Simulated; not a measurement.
# Calculated records

### A frame of liquid K2CO3 from 1190 K (108 atoms): geometry optimisation

The cell holds 108 atoms: 18 C, 54 O and 36 K. Its edges and angles: a = 12.955 Å, b = 12.955 Å, c = 12.955 Å, α = 90.0°, β = 90.0°, γ = 90.0°. 36 K+, 18 CO3 2- placed at random, at 1.9 g/cm^3; overlaps pushed apart, then 10 ps at 1590 K with harmonic planar carbonate ions with charges +1 on C and -1 on O; Joung-Cheatham ions (J. Phys. Chem. B 112, 9020 (2008)); charges of ions scaled by 0.8. Snapshot after 20 ps at 1190 K and fixed volume. The density is a measured one.; then relaxed.

| Property | Result |
| --- | --- |
| method | Kohn-Sham DFT, PBEsol, PAW (set soft_2), plane waves |
| program | unnamed code |
| settings of one run | cutoff 420 eV, 1×1×1 k-mesh, fixed occupations, threads 4, repeats 1×1×1 |
| cost | 3 runs, 24 min in all on 4 threads of Intel Xeon Platinum 8175M at 2.50GHz (Skylake/Cascade Lake), shared host (the runs of this entry) |
| notes | One k-point samples the zone, so gaps and level spacings can miss the band edges. The program’s warnings: xc potential rough in thin density. The highest filled and lowest empty levels differ by 3.01 eV (at Γ alone); a semilocal functional tends to put such gaps too low. In a disordered cell it changes from sample to sample and from frame to frame. Only the Γ point is sampled, in a cell whose shortest periodic width is 13 Å. |
| energy change in the relaxation | -233.5 meV/atom |
| r.m.s. displacement | 1.032 Å |
| largest displacement | 2.226 Å |
| free energy per atom | -827.3708 eV/atom |
| pressure | -0.8796 GPa |
| r.m.s. force component | 0.00459 eV/Å |
| spacing of highest filled and lowest empty level | 3.009 eV |
| wall time of the 3 DFT runs | 24 min |

Relaxation lowers the energy by 234 meV/atom and moves atoms by 1.0 Å r.m.s.; the r.m.s. force component goes from 2.4 to 0.0046 eV/Å, the pressure goes from 2.3 to -0.88 GPa, and the gap from 1.38 to 3.01 eV. By the final cutoffs 51 of 252 bonded pairs parted and 57 joined. First to last step the energy falls by 25.223 eV; the largest move, 2.23 Å, is that of K106.

[Hosts, paths, dates, database ids (printed as entryN), source tags and the programs' standing remarks are cut or masked in the printed files.]
